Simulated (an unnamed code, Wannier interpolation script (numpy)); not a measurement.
# Pb: cost and accuracy of the Hall conductivities, part 2 of 2

Aim: repeat the whole chain for Pb with tighter settings, and see what each step buys.

unnamed code; PBEsol, plane waves, spinors with spin–orbit coupling; Wannier interpolation.

So far. Step 8 (Self-consistent run, the unnamed code): The run, held to time reversal, converged; its Fermi energy lies at 10.58 eV on this program's zero. Step 8 (Self-consistent run, the unnamed code): Against the run before, the free energy moves by 1.5 meV an atom.

**9. Overlaps and projections**

Level of this step: PBEsol plane-wave DFT on spinors with spin-orbit coupling, PAW potentials; Wannier functions (unnamed code).

The Wannier step is made anew for this run.

Trial orbitals: Pb 6s and Pb 6p (8 spinor functions). The windows are counted from the Fermi energy of the run before: outer to 13.5 eV above it, frozen to 0.7 eV.

input.yaml

```yaml
crystal:
  lattice:
    - [0.0, 2.47502, 2.47502]
    - [2.47502, 0.0, 2.47502]
    - [2.47502, 2.47502, 0.0]
  atoms:
    - { symbol: Pb, position: [0.0, 0.0, 0.0] }
kpoints:
  mp_grid: { grid: [9, 9, 9] }
scf:
  occupations: { method: fermi_dirac, width: 0.05 }
  n_extra_bands: 6
  max_iter: 120
hamiltonian:
  xc: pbesol
magnetization:
  noncollinear: true
  spin_orbit: true
checkpoint:
  read: ck
output:
  wannier:
    kmesh: [6, 6, 6]
    projections: [{ species: Pb, l: s, shell: 6 }, { species: Pb, l: p, shell: 6 }]
    seedname: w
    disentanglement: { window: [-1.08, 24.1], frozen_window: [-1.08, 11.3] }
```

Started as:

```console
> dft run input.yaml --threads 2 --pin off --max-ram 5120MiB --backend cpu --events-out ev --progress --plain --runs-dir out
```

Numbers of over 12 decimals in the logs are rounded to 6 here.

Output:

```text
[...]
Crystal: 1 atoms, lattice volume = 30.323 Å³
Basis set: ecut = 420 eV, 609 PW (Γ)
Bands: 20, of which v1, the nominal top of the filled ones, is band 14 counted from 1 (13 counted from 0)
Symmetry: 48 space group operations + 48 with time reversal
[...]
k-points: 35 of 729
Projection manifold: j_resolved (fully-relativistic pseudo-atomic orbitals)
[...]
k-point 0: bands = [... 10 lower, -0.9316, -0.9316, 15.7768, 15.7768, 19.1045, 19.1045, 19.1045, 19.1045, ... 2 higher]
  k-point 1: bands = [... 10 lower, -0.6943, -0.6943, 14.8116, 14.8116, 17.4519, 17.4519, 18.7741, 18.7741, ... 2 higher]
  k-point 2: bands = [... 10 lower, 0.0173, 0.0173, 12.0279, 12.0279, 16.2966, 16.2966, 18.1273, 18.1273, ... 2 higher]
  k-point 34: bands = [... 10 lower, 4.0414, 4.0414, 8.5297, 8.5297, 9.9866, 9.9866, 11.6451, 11.6451, ... 2 higher]
[key lines of the parts left out:]
SCF converged after 2 iterations
Magnetization: |M| = 0.0000 μB,  M = (+0.0000, +0.0000, +0.0000) μB
Free energy (F): -11792.748498 eV
Fermi energy:    10.583849 eV
```

Wall time 6.8 s (2 threads of Arm Neoverse V2, shared host); peak memory 0.46 GiB; 12 s of CPU time.

The run warns that some states missed the solver's threshold; the test on the path below shows whether that reached the model.

The run wrote the overlaps, projections and energies for the next step.

**10. Berry-phase sums**

The script again builds its own model from the overlaps and sums it.

berry.in

```
seed = w
model = projections
fermi_energy = 10.58386
temperature = 100
threads = 2
electrons = 4
meshes = 36 36 36  72 72 72  108 108 108
reduce_mesh = true
outer_window = -1.08 23.52
frozen_window = -1.08 11.45
subspace_iterations = 15
spread_steps = 150
start = atomic
broadening = 0.2
bands_file = bands.tsv
path = 0 0 0  0.5 0 0.5  0.625 0.25 0.625  0.375 0.375 0.75  0 0 0  0.5 0.5 0.5
check_window = 0.86
```

Started as:

```console
> python berry.py berry.in
```

Output:

```text
Wannier interpolation of Berry-phase quantities

 bands 28, functions 8, k-points 216 (6 6 6), neighbours 8
 states in the outer window: 10 to 16; frozen: 2 to 6
 subspace: Omega_I = 13.7737 A^2 after 15 iterations; least singular value of the projections 4.15e-01; spread descent 13 steps; share on the trial orbitals 0.9963
 total spread 20.0501 A^2
   n      centre (A)                     spread (A^2)
   1    0.0000    0.0000    0.0000     1.6448
   2    0.0000    0.0000    0.0000     1.6448
   3    0.0000    0.0000    0.0000     2.7934
   4    0.0000    0.0000    0.0000     2.7934
   5    0.0000    0.0000    0.0000     2.7934
   6    0.0000    0.0000    0.0000     2.7934
[...]
sums are averaged over 96 operations of the point group (48 with time reversal)
 Fermi level of the model for 4 electrons at 100 K: 10.6796 eV (+96 meV from the typed one)

 bands on the path within 0.86 eV of the Fermi level: miss against the run's own, r.m.s. 74.7 meV, largest 199 meV (92 levels)
 model ready after 2 s

 anomalous Hall conductivity at the Fermi level (S/cm)
   mesh            T = 0: yz          zx          xy    |  T: yz          zx          xy       seconds   points summed
   36   36   36          0.0         0.0         0.0  |         0.0         0.0         0.0       2.2     46656
   72   72   72          0.0         0.0         0.0  |         0.0         0.0         0.0       0.9     15552
  108  108  108          0.0         0.0         0.0  |         0.0         0.0         0.0       2.2     42120
 mesh 36 36 36: spin Hall z:xy x:yz y:zx      54.7      54.7      54.7; orbital    1617.8    1617.8    1617.8; Nernst   0.000   0.000   0.000
 mesh 72 72 72: spin Hall z:xy x:yz y:zx      54.4      54.4      54.4; orbital    1619.1    1619.1    1619.1; Nernst   0.000   0.000   0.000
 mesh 108 108 108: spin Hall z:xy x:yz y:zx      54.5      54.5      54.5; orbital    1617.4    1617.4    1617.4; Nernst   0.000   0.000   0.000
 largest part removed by the averaging on the shifted mesh 36 36 36 (noise of model and mesh): ahc 0, shc 1, ohc 3

 at the Fermi level, T = 100 K: states below 3.999, density of states 0.561 /eV a cell
[...]
plasma energies xx yy zz (eV):    9.424    9.424    9.424
[...]
spin Hall conductivity ((hbar/e) S/cm); rows current, columns field
   x         0.0        0.0        0.0
             0.0        0.0       54.5
             0.0      -54.5        0.0
   y         0.0        0.0      -54.5
             0.0        0.0        0.0
            54.5        0.0        0.0
   z         0.0       54.5        0.0
           -54.5        0.0        0.0
             0.0        0.0        0.0
 orbital (atom-centred) Hall conductivity ((hbar/e) S/cm); rows current, columns field
   x         0.0        0.0        0.0
             0.0        0.0     1617.4
             0.0    -1617.4        0.0
   y         0.0        0.0    -1617.4
             0.0        0.0        0.0
          1617.4        0.0        0.0
   z         0.0     1617.4        0.0
         -1617.4        0.0        0.0
             0.0        0.0        0.0
[...]
done after 7 s
```

Run time: 7.2 s. Hardware: 2 threads; peak memory 0.16 GiB.

The model misses the run's bands near the Fermi energy by more than 50 meV r.m.s. or 400 meV, so its sums are not taken as properties.

Read from the output:

| Item | Value |
| --- | --- |
| least singular value of the projections | 0.4146 |
| miss along the path near the Fermi energy, r.m.s. | 0.07472 eV |
| miss along the path near the Fermi energy, largest | 0.1985 eV |

**11. Results**

- comparison: none obtained

**Reading.** Fewer than two runs gave values that stand (420 eV, SCF 6×6×6, Wannier 4×4×4: the model missed its limits, 420 eV, SCF 7×7×7, Wannier 5×5×5: the model missed its limits and 420 eV, SCF 9×9×9, Wannier 6×6×6: the model missed its limits), so the series gives no comparison.

[Logs and program files are shortened in this print: banners, set-up blocks, solver, clock and traceback lines can be left out without a mark of their own.]

[Logs are printed without paths, hosts, clocks, repeated set-up lines and the standing remarks that a program may print on its own settings, such as how far it seeks lower states.]

[Hosts, paths, dates, database ids (printed as entryN), source tags and the programs' standing remarks are cut or masked in the printed files.]

[Where a cell is said to come from a database of computed structures, the database is the Materials Project.]

[Lattice constants of own cells that a recipe calls measured were typed without a cited source.]
